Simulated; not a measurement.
**Sr2TiSnO6 (Fm-3m): G0W0 on DFT+U starts**

Wanted: the sensitivity of G0W0 for Sr2TiSnO6 (Fm-3m) to the U on Ti d.

Main program and level: unnamed code; G0W0 on a series of starts, plane waves, PAW.

### 1. Starting point

The structure is cubic, space group Fm-3m (No. 225). Conventional cell: a = 8.059 Å, b = 8.059 Å, c = 8.059 Å, α = 90.00°, β = 90.00°, γ = 90.00°. Nearest to Sr lie 12 O at 2.85 Å. Nearest to Ti lie 6 O at 1.97 Å. Nearest to Sn lie 6 O at 2.06 Å. Nearest to O lie 1 Ti at 1.97 Å and 1 Sn at 2.06 Å and 4 Sr at 2.85 Å. Farther neighbours and most contacts between anions are not listed.

The cell and positions are those that the Materials Project relaxed with its own functionals (PBE, PBE+U or r2SCAN), kept fixed.

### 2. Start PBE

Now the one-shot GW correction: screening in the RPA, then the self-energy of the levels asked for. This step takes PAW set soft_1 files.

This step: G0W0 on PBE, plane waves, PAW; PAW set soft_1.

input.yaml reads:

```yaml
crystal:
  lattice:
    - [0.0, 4.02926758, 4.02926758]
    - [4.02926758, 0.0, 4.02926758]
    - [4.02926758, 4.02926758, 0.0]
  atoms:
    - { symbol: Sr, position: [0.25, 0.25, 0.25] }
    - { symbol: Sr, position: [0.75, 0.75, 0.75] }
    - { symbol: Ti, position: [0.5, 0.5, 0.5] }
    - { symbol: Sn, position: [0.0, 0.0, 0.0] }
    - { symbol: O, position: [0.74410874, 0.25589126, 0.25589126] }
    - { symbol: O, position: [0.25589126, 0.74410874, 0.74410874] }
    - { symbol: O, position: [0.25589126, 0.74410874, 0.25589126] }
    - { symbol: O, position: [0.74410874, 0.25589126, 0.74410874] }
    - { symbol: O, position: [0.25589126, 0.25589126, 0.74410874] }
    - { symbol: O, position: [0.74410874, 0.74410874, 0.25589126] }
kpoints:
  mp_grid: { grid: [4, 4, 4] }
hamiltonian:
  xc: pbe
  pseudopotentials: { kind: paw, paw: { folder: soft_1 } }
scf:
  occupations: { method: fixed }
gw:
  n_empty_bands: 545
  ecut_chi: 150.0
  qp_bands: [v3, c3]
  qp_kpoints: band_edges
  screening: { model: contour_deformation }
```

Started as:

```sh
> dft run input.yaml --threads 2 --pin off --max-ram 92160MiB --backend cuda --events-out ev --progress --plain --runs-dir out --devices 1 --max-vram 13GiB
```

Numbers of over 12 decimals in the logs are rounded to 6 here.

What it wrote:

```text
GPUs: using 1 of 1 available (devices: 1).
Engine: dft, x86_64-unknown-linux-gnu
Pseudopotentials: kind: paw
Pseudopotential: Sr, paw, valence charge 10, recommended cutoff 420 eV (normal), soft_1/Sr.paw
Pseudopotential: Ti, paw, valence charge 12, recommended cutoff 420 eV (normal), soft_1/Ti.paw
Pseudopotential: Sn, paw, valence charge 14, recommended cutoff 420 eV (normal), soft_1/Sn.paw
Pseudopotential: O, paw, valence charge 6, recommended cutoff 420 eV (normal), soft_1/O.paw
Functional definition: PBE
  parameter kappa = 0.804
  parameter beta = 0.066725
  exchange = pbe_x(kappa = kappa, mu = beta*pi^2/3)
  correlation = pbe_c(beta = beta)
device memory: the entry about to start is reckoned to put 1.9 GiB on a device that reports 47.9 GiB free (of which the cap on the GPU budget leaves the run 13.0 GiB)
GPU FFT provider: cuFFT
GPU libraries: cuBLAS 13.8.2, cuFFT 12.4.0, cuSOLVER 12.3.4
Crystal: 10 atoms, lattice volume = 130.830 Å³
Basis set: ecut = 420 eV, 2637 PW (Γ)
Bands: 51, of which v1, the nominal top of the filled ones, is band 41 counted from 1 (40 counted from 0)
Symmetry: 48 space group operations
Space group: Fm-3m (ITA 225), of the structure as read, at distance tolerance 5.1e-5 Å
k-points: 8 of 64
Non-local potential: Sr, projectors of the file, l = 0: 3, l = 1: 2, l = 2: 2
Non-local potential: Ti, projectors of the file, l = 0: 3, l = 1: 2, l = 2: 3, l = 3: 1
Non-local potential: Sn, projectors of the file, l = 0: 2, l = 1: 2, l = 2: 2, l = 3: 1
Non-local potential: O, projectors of the file, l = 0: 2, l = 1: 2, l = 2: 1
PAW form: soft (Blöchl's): semilocal exchange-correlation on the pseudo side does not see the compensation charge
PAW one-centre angular grid: Sr, 110 points (default); XC on 64 Gauss nodes
PAW one-centre angular grid: Ti, 590 points (default); XC on 64 Gauss nodes
PAW one-centre angular grid: Sn, 590 points (default); XC on 64 Gauss nodes
PAW one-centre angular grid: O, 110 points (default); XC on 64 Gauss nodes
Initial density: superposition of atomic densities (chi_scale 0.1, normalization cell, long waves kept (reshape's long-wave potential 0.00 eV rms))
Initial wavefunctions: pseudopotential atomic-orbital guess
GPU buffer pool allocated for 64000 grid points (all kernels)
GPU transforms: local potential and band sums: pruned to the plane-wave sphere, on 40×40×40
Functional: x = pbe(κ = 0.804, μ = 0.219515), c = pbe(β = 0.066725)
SCF iter   1: F=—  HF=-19029.688531 eV  |F-HF|=—  |Δ(HF+E_count)|=         —  Δρ=5.11e-2  dr2=3.95e0  ethr=3.10e-3  ⟨swp⟩=5.1  Hψ=1467  notcnv=0  defer=57
preconditioner: auto → Resta (q_TF=auto, 2.524 Å⁻¹)  ε∞=4.3  [insulator: Δε(μ)=3.164 eV  Ē_g=14.948 eV  n_scr=26 (ndim 8)  ℏωp=27.2 eV  f_vac=0.000  ε∞_Penn≈4.3]
SCF iter   2: F=—  HF=-19028.979368 eV  |F-HF|=—  |Δ(HF+E_count)|=   7.09e-1  Δρ=2.83e-2  dr2=1.29e0  ethr=3.10e-3  ⟨swp⟩=3.5  Hψ=802  notcnv=0  defer=52
SCF iter   3: F=—  HF=-19028.736042 eV  |F-HF|=—  |Δ(HF+E_count)|=   2.43e-1  Δρ=9.99e-3  dr2=1.06e-1  ethr=1.57e-3  ⟨swp⟩=3.4  Hψ=745  notcnv=0  defer=55
SCF iter   4: F=—  HF=-19028.740738 eV  |F-HF|=—  |Δ(HF+E_count)|=   4.70e-3  Δρ=6.64e-3  dr2=6.25e-2  ethr=1.29e-4  ⟨swp⟩=3.2  Hψ=831  notcnv=0  defer=60
SCF iter   5: F=—  HF=-19028.734374 eV  |F-HF|=—  |Δ(HF+E_count)|=   6.36e-3  Δρ=1.37e-3  dr2=1.91e-3  ethr=7.62e-5  ⟨swp⟩=2.8  Hψ=529  notcnv=0  defer=60
SCF iter   6: F=—  HF=-19028.734857 eV  |F-HF|=—  |Δ(HF+E_count)|=   4.83e-4  Δρ=3.15e-4  dr2=1.00e-4  ethr=2.33e-6  ⟨swp⟩=2.0  Hψ=615  notcnv=0  defer=60
SCF iter   7: F=—  HF=-19028.735009 eV  |F-HF|=—  |Δ(HF+E_count)|=   1.52e-4  Δρ=8.03e-5  dr2=1.05e-5  ethr=1.22e-7  ⟨swp⟩=2.0  Hψ=687  notcnv=0  defer=59
SCF iter   8: F=—  HF=-19028.735022 eV  |F-HF|=—  |Δ(HF+E_count)|=   1.28e-5  Δρ=1.62e-5  dr2=4.22e-7  ethr=1.28e-8  ⟨swp⟩=2.0  Hψ=652  notcnv=0  defer=51
SCF iter   9: F=-19028.735022 eV  HF=-19028.735022 eV  |F-HF|=2.24e-9  |Δ(HF+E_count)|=   4.09e-7  Δρ=3.61e-6  dr2=2.16e-8  ethr=1.22e-10  ⟨swp⟩=16.8  Hψ=2352  notcnv=0
SCF 1 converged in 9 iterations: F = -19028.735022 eV  dr2 = 2.16e-8
[...]
device memory: the entry about to start is reckoned to put 2.4 GiB on a device that reports 47.9 GiB free (of which the cap on the GPU budget leaves the run 13.0 GiB)
NSCF: frozen V_eff on 8 k-points
[...]
device memory: the entry about to start is reckoned to put 3.6 GiB on a device that reports 47.9 GiB free (of which the cap on the GPU budget leaves the run 13.0 GiB)
NSCF: frozen V_eff on 8 k-points
G₀W₀ screening: q 1/8
[... further progress lines ...]
device memory: the entry about to start is reckoned to put 0.8 GiB on a device that reports 46.5 GiB free (of which the cap on the GPU budget leaves the run 13.0 GiB)
NSCF: frozen V_eff on 1 k-points
SCF converged after 9 iterations
Free energy (F): -19028.735022 eV
Harris-Foulkes:  -19028.735022 eV  (|F-HF|=2.24e-9)
Internal energy: -19028.735022 eV  (E = F + TS)
E sigma→0 (E₀):  -19028.735022 eV
Fermi energy:    9.332764 eV
--- Per-component energies (eV) ---
  E_band       = -338.584429
  E_kinetic    = 1928.063626
  E_local      = -5097.227293  (includes V_loc(G=0)·N_el)
  E_nonlocal   = 981.822691
  E_hartree    = 1891.246700
  E_xc         = -1026.155223
  E_vxc        = -1090.795106  (∫ρ·V_xc dr)
  E_paw        = -11769.692669  (= ΣΔE_a)
  E_vpaw       = -842.945012  (= ΣTr[D̂ρ^β])
  E_aug_tail   = 0.004898  (compensation charges beyond the density's cutoff)
  E_ewald      = -5936.797752
  E_smearing   = -0.000000  (= −TS)
  E_closure    = 0.000000  (closes the sum)
  Σ components = -19028.735022   (vs F -19028.735022, Δ=0.00e0)
--- Band table (eV; the first three rows and the last of 8) ---
  k-point 0: bands = [... 37 lower, 8.6791, 9.3328, 9.3328, 9.3328, 12.4107, 12.4107, 12.4107, 13.4372, ... 6 higher]
  k-point 1: bands = [... 37 lower, 8.7381, 8.9465, 8.9465, 9.1615, 12.4529, 12.5410, 12.5410, 14.2228, ... 6 higher]
  k-point 2: bands = [... 37 lower, 8.7373, 8.8024, 8.8641, 8.8641, 12.4794, 12.6159, 12.6159, 14.8625, ... 6 higher]
  k-point 7: bands = [... 37 lower, 7.9219, 8.1771, 8.7890, 8.7890, 12.6523, 12.6523, 12.9875, 13.0285, ... 6 higher]
--- G₀W₀: contour deformation, 6 samples at zero and on the imaginary axis and 1 off it, 64 q-points, 545 empty bands' worth ---
  eigenvalues of the whole cell's RPA ε∞ on this k-mesh (on a slab, of 1 + 4πα/V) = 4.7942, 4.7942, 4.7942; static W/v taken at q = 0 is 0.208585
  bands read: the sum over 586 bands ends inside a degenerate multiplet in 2 slots, whose members it reads at an even weight; the widest, k=0: bands 586 to 588 (counted from 1) at 1/3 each
  gw.qp_kpoints: band_edges: 8 of 8 stored k-points solved, in 1 pass; an edge of the gap read off the rows below is read off those points alone
    ik  band        ε_KS         Σx   Σc(E_QP)       V_xc       Z   E_QP_lin       E_QP  E_QP is
     0    39      9.3328   -26.1523     4.7095   -20.8462  0.7323     8.7299     8.7362  root
     0    40      9.3328   -26.1523     4.7095   -20.8462  0.7323     8.7299     8.7362  root
     0    41      9.3328   -26.1523     4.7095   -20.8462  0.7323     8.7299     8.7362  root
     0    42     12.4107   -13.4699    -6.8175   -21.5619  0.7246    13.7189    13.6853  root
     0    43     12.4107   -13.4699    -6.8175   -21.5619  0.7246    13.7189    13.6853  root
     0    44     12.4107   -13.4699    -6.8175   -21.5619  0.7246    13.7189    13.6853  root
     1    39      8.9465   -25.4864     4.6577   -20.1944  0.7307     8.3046     8.3122  root
     1    40      8.9465   -25.4864     4.6577   -20.1944  0.7307     8.3046     8.3122  root
     1    41      9.1615   -25.9666     4.7392   -20.6091  0.7308     8.5362     8.5432  root
     1    42     12.4529   -13.5355    -6.8573   -21.6734  0.7232    13.7678    13.7334  root
     1    43     12.5410   -13.7113    -6.8422   -21.8383  0.7206    13.8612    13.8258  root
     1    44     12.5410   -13.7113    -6.8422   -21.8383  0.7206    13.8612    13.8258  root
     2    39      8.8024   -25.6208     4.8316   -20.1200  0.7280     8.1245     8.1333  root
     2    40      8.8641   -26.1739     4.3700   -21.2245  0.7386     8.2790     8.2847  root
[...]
7    40      8.7890   -25.3973     4.7141   -20.0243  0.7289     8.1216     8.1302  root
     7    41      8.7890   -25.3973     4.7141   -20.0243  0.7289     8.1216     8.1302  root
     7    42     12.6523   -13.9400    -6.9726   -22.2184  0.7155    13.9965    13.9582  root
     7    43     12.6523   -13.9400    -6.9726   -22.2184  0.7155    13.9965    13.9582  root
     7    44     12.9875   -14.7589    -7.0480   -23.1363  0.7040    14.3612    14.3169  root
```

It took 22 s on 1 × NVIDIA H100 80GB HBM3 (shared by 6 runs) with 2 threads of AMD EPYC 7R13 (Zen 3), shared host; peak memory 1.8 GiB.

Reading the cycles: dr2 is the Hartree energy of the density residual (eV), the measure of convergence; HF is the Harris–Foulkes estimate of the energy, which meets the free energy F at convergence.

Numbers from this step:

| Item | Value |
| --- | --- |
| bands summed | 586 |
| RPA ε∞ on this mesh (eigenvalues) | 4.794, 4.794, 4.794 |
| plane waves in the screening matrix | 537 |
| q-points in the mesh | 64 |
| G0W0 gap on the mesh | 4.926 eV |
| k of the valence top | 0, 0, 0 |
| k of the conduction bottom | 0, -0.5, -0.5 |
| starting gap on the mesh | 3.061 eV |
| Z at the valence top | 0.7323 |
| Z at the conduction bottom | 0.7717 |
| least direct G0W0 gap on the computed points | 4.949 eV |

The gap on the mesh goes from 3.06 eV to 4.93 eV, a correction of +1.87 eV, though a band edge has moved to another state.

### 3. Start PBE+U(Ti-d,5)

A Hubbard term shifts the chosen shell in the start, and with it the screening and the orbitals.

This step: G0W0 on PBE+U, plane waves, PAW; PAW set soft_1.

Changes to input.yaml since step 2:

```diff
@@ -20,2 +20,5 @@
   xc: pbe
+  hubbard:
+    projectors: ortho-atomic
+    sites: [{ species: Ti, l: d, u_eff: 5.0 }]
   pseudopotentials: { kind: paw, paw: { folder: soft_1 } }
```

What it wrote:

```text
GPUs: using 1 of 1 available (devices: 1).
[...]
GPU FFT provider: cuFFT
GPU libraries: cuBLAS 13.8.2, cuFFT 12.4.0, cuSOLVER 12.3.4
Crystal: 10 atoms, lattice volume = 130.830 Å³
Basis set: ecut = 420 eV, 2637 PW (Γ)
Bands: 51, of which v1, the nominal top of the filled ones, is band 41 counted from 1 (40 counted from 0)
Symmetry: 48 space group operations
[...]
k-points: 8 of 64
[...]
GPU buffer pool allocated for 64000 grid points (all kernels)
[...]
SCF iter   1: F=—  HF=-19025.612794 eV  |F-HF|=—  |Δ(HF+E_count)|=         —  Δρ=5.71e-2  dr2=5.02e0  ethr=3.10e-3  ⟨swp⟩=5.8  Hψ=1503  notcnv=0  defer=50
[...]
SCF iter   9: F=-19024.439312 eV  HF=-19024.439312 eV  |F-HF|=8.17e-9  |Δ(HF+E_count)|=   4.34e-7  Δρ=3.93e-6  dr2=2.01e-8  ethr=1.22e-10  ⟨swp⟩=16.2  Hψ=2190  notcnv=0
SCF 1 converged in 9 iterations: F = -19024.439312 eV  dr2 = 2.01e-8
[...]
Occupation matrices written to <dir>
[...]
0    39      9.4363   -26.2314     4.7093   -20.8476  0.7404     8.7546     8.7619  root
     0    40      9.4363   -26.2314     4.7093   -20.8476  0.7404     8.7546     8.7619  root
     0    41      9.4363   -26.2314     4.7093   -20.8476  0.7404     8.7546     8.7619  root
     0    42     12.8860   -13.0936    -6.8997   -20.4311  0.7227    13.3274    13.3238  root
     0    43     12.8860   -13.0936    -6.8997   -20.4311  0.7227    13.3274    13.3238  root
     0    44     12.8860   -13.0936    -6.8997   -20.4311  0.7227    13.3274    13.3238  root
     1    39      9.0439   -25.5462     4.6520   -20.1759  0.7393     8.3167     8.3256  root
     1    40      9.0439   -25.5462     4.6520   -20.1759  0.7393     8.3167     8.3256  root
[...]
7    41      8.8910   -25.4762     4.7155   -20.0121  0.7376     8.1325     8.1425  root
     7    42     13.0269   -16.0330    -4.9456   -21.9259  0.7666    13.9855    13.9742  root
     7    43     13.0995   -13.4784    -7.0487   -21.0151  0.7145    13.5922    13.5874  root
     7    44     13.0995   -13.4784    -7.0487   -21.0151  0.7145    13.5922    13.5874  root
[key lines of the parts left out:]
SCF converged after 9 iterations
Free energy (F): -19024.439312 eV
Fermi energy:    9.436308 eV
```

Wall time 30 s (1 × NVIDIA H100 80GB HBM3 (shared by 6 runs) with 2 threads); peak memory 1.8 GiB; 43 s of CPU time.

This step gave:

```yaml
bands_summed: 586
rpa_eps_infinity_on_this_mesh_eigenvalues: 4.573, 4.573, 4.573
plane_waves_in_the_screening_matrix: 537
q_points_in_the_mesh: 64
g0w0_gap_on_the_mesh: 4.545 eV
k_of_the_valence_top: 0, 0, 0
k_of_the_conduction_bottom: 0, -0.5, -0.5
starting_gap_on_the_mesh: 2.988 eV
z_at_the_valence_top: 0.7404
z_at_the_conduction_bottom: 0.7203
least_direct_g0w0_gap_on_the_computed_points: 4.562 eV
```

Against the run with 4×4×4 mesh, 545 empty bands, screening to 150 eV, PAW set soft_1 files on PBE, the gap moves by −0.38 eV, while the start moved by −0.07 eV.

### 4. Start PBE+U(Ti-d,8)

Changes to input.yaml since step 3:

```diff
@@ -22,3 +22,3 @@
     projectors: ortho-atomic
-    sites: [{ species: Ti, l: d, u_eff: 5.0 }]
+    sites: [{ species: Ti, l: d, u_eff: 8.0 }]
   pseudopotentials: { kind: paw, paw: { folder: soft_1 } }
```

What it wrote:

```text
GPUs: using 1 of 1 available (devices: 1).
[...]
GPU FFT provider: cuFFT
GPU libraries: cuBLAS 13.8.2, cuFFT 12.4.0, cuSOLVER 12.3.4
Crystal: 10 atoms, lattice volume = 130.830 Å³
Basis set: ecut = 420 eV, 2637 PW (Γ)
Bands: 51, of which v1, the nominal top of the filled ones, is band 41 counted from 1 (40 counted from 0)
Symmetry: 48 space group operations
[...]
k-points: 8 of 64
[...]
1    40      9.1050   -25.5872     4.6470   -20.1650  0.7448     8.3202     8.3298  root
[...]
7    41      8.9560   -25.5336     4.7174   -20.0071  0.7433     8.1361     8.1470  root
     7    42     12.9950   -16.0874    -4.9047   -21.7678  0.7676    13.7778    13.7707  root
     7    43     13.4969   -13.1390    -7.0729   -20.0717  0.7146    13.3571    13.3568  root
     7    44     13.4969   -13.1390    -7.0729   -20.0717  0.7146    13.3571    13.3568  root
[key lines of the parts left out:]
SCF converged after 9 iterations
Free energy (F): -19022.045196 eV
Fermi energy:    9.501524 eV
```

Wall time 26 s (1 × NVIDIA H100 80GB HBM3 (shared by 6 runs) with 2 threads); peak memory 1.8 GiB.

Numbers from this step:

```
bands summed                                 : 586
RPA ε∞ on this mesh (eigenvalues)            : 4.442, 4.442, 4.442
plane waves in the screening matrix          : 537
G0W0 gap on the mesh                         : 4.297 eV
k of the valence top                         : 0, 0, 0
k of the conduction bottom                   : 0, -0.5, -0.5
starting gap on the mesh                     : 2.891 eV
least direct G0W0 gap on the computed points : 4.324 eV
```

Against the run with 4×4×4 mesh, 545 empty bands, screening to 150 eV, PAW set soft_1 files on PBE+U(Ti-d,5), the gap moves by −0.25 eV, while the start moved by −0.10 eV.

### 5. Start PBE+U(Ti-d,10)

Changes to input.yaml since step 4:

```diff
@@ -22,3 +22,3 @@
     projectors: ortho-atomic
-    sites: [{ species: Ti, l: d, u_eff: 8.0 }]
+    sites: [{ species: Ti, l: d, u_eff: 10.0 }]
   pseudopotentials: { kind: paw, paw: { folder: soft_1 } }
```

What it wrote:

```text
GPUs: using 1 of 1 available (devices: 1).
[...]
GPU FFT provider: cuFFT
GPU libraries: cuBLAS 13.8.2, cuFFT 12.4.0, cuSOLVER 12.3.4
Crystal: 10 atoms, lattice volume = 130.830 Å³
Basis set: ecut = 420 eV, 2637 PW (Γ)
Bands: 51, of which v1, the nominal top of the filled ones, is band 41 counted from 1 (40 counted from 0)
Symmetry: 48 space group operations
[...]
k-points: 8 of 64
[...]
1    40      9.1455   -25.6151     4.6438   -20.1579  0.7483     8.3220     8.3321  root
[...]
7    41      8.9995   -25.5742     4.7196   -20.0053  0.7468     8.1387     8.1501  root
     7    42     12.9662   -16.1319    -4.8725   -21.6631  0.7682    13.6297    13.6248  root
     7    43     13.8383   -12.8890    -7.0623   -19.3313  0.7152    13.2251    13.2182  root
     7    44     13.8383   -12.8890    -7.0623   -19.3313  0.7152    13.2251    13.2182  root
[key lines of the parts left out:]
SCF converged after 9 iterations
Free energy (F): -19020.539247 eV
Fermi energy:    9.544754 eV
```

Run time: 30 s. Hardware: 1 × NVIDIA H100 80GB HBM3 (shared by 6 runs) with 2 threads; peak memory 1.8 GiB.

This step gave:

| Quantity | Value |
| --- | --- |
| bands summed | 586 |
| RPA ε∞ on this mesh (eigenvalues) | 4.361, 4.361, 4.361 |
| plane waves in the screening matrix | 537 |
| G0W0 gap on the mesh | 4.152 eV |
| k of the valence top | 0, 0, 0 |
| k of the conduction bottom | 0, -0.5, -0.5 |
| starting gap on the mesh | 2.818 eV |
| least direct G0W0 gap on the computed points | 4.176 eV |

Against the run with 4×4×4 mesh, 545 empty bands, screening to 150 eV, PAW set soft_1 files on PBE+U(Ti-d,8), the gap moves by −0.15 eV, while the start moved by −0.07 eV.

### 6. The series

All with 4×4×4 mesh, 545 empty bands, screening to 150 eV, PAW set soft_1 files. Times are wall times on 1 × NVIDIA H100 80GB HBM3 (shared by 6 runs) with 2 threads of AMD EPYC 7R13 (Zen 3), shared host, good to a factor of about two.

```
U on Ti d (eV)  starting gap (eV)  G0W0 gap (eV)  shift (eV)  mean RPA ε∞  time
             0               3.06           4.93       +1.87         4.79  22 s
             5               2.99           4.55       +1.56         4.57  30 s
             8               2.89           4.30       +1.41         4.44  26 s
            10               2.82           4.15       +1.33         4.36  30 s
```

### 7. Summary of results

| Property | Result |
| --- | --- |
| PBE | start 3.06 eV, G0W0 4.93 eV |
| PBE+U(Ti-d,5) | start 2.99 eV, G0W0 4.55 eV |
| PBE+U(Ti-d,8) | start 2.89 eV, G0W0 4.30 eV |
| PBE+U(Ti-d,10) | start 2.82 eV, G0W0 4.15 eV |
| known limits | not at the basis limit; no spin-orbit coupling |

In words: From 0 to 10 eV the starting gap changes by −0.24 eV and the G0W0 gap by −0.77 eV, while the mean ε∞ goes from 4.79 to 4.36. The correction stays positive over the whole series, so no start here reproduces itself. Bands and cutoff are finite, so the gap is not at the basis limit. The miss can reach some tenths of an eV and take either sign; the mesh is an error of its own. The many-body steps are scalar-relativistic: spin-orbit coupling is not in them.

[Paths, hosts, dates, memory and timing lines, banners, echoed tables and standing remarks are left out of the program output.]

[Logs are printed without paths, hosts, clocks, repeated set-up lines and the standing remarks that a program may print on its own settings, such as how far it seeks lower states.]

[Runs of the session that timed out or met a known fault of the program may be left out.]

[Cells called generated may have been cut or substituted from an entry of the Crystallography Open Database or the Materials Project.]

[Hosts, paths, dates, database ids (printed as entryN), source tags and the programs' standing remarks are cut or masked in the printed files.]
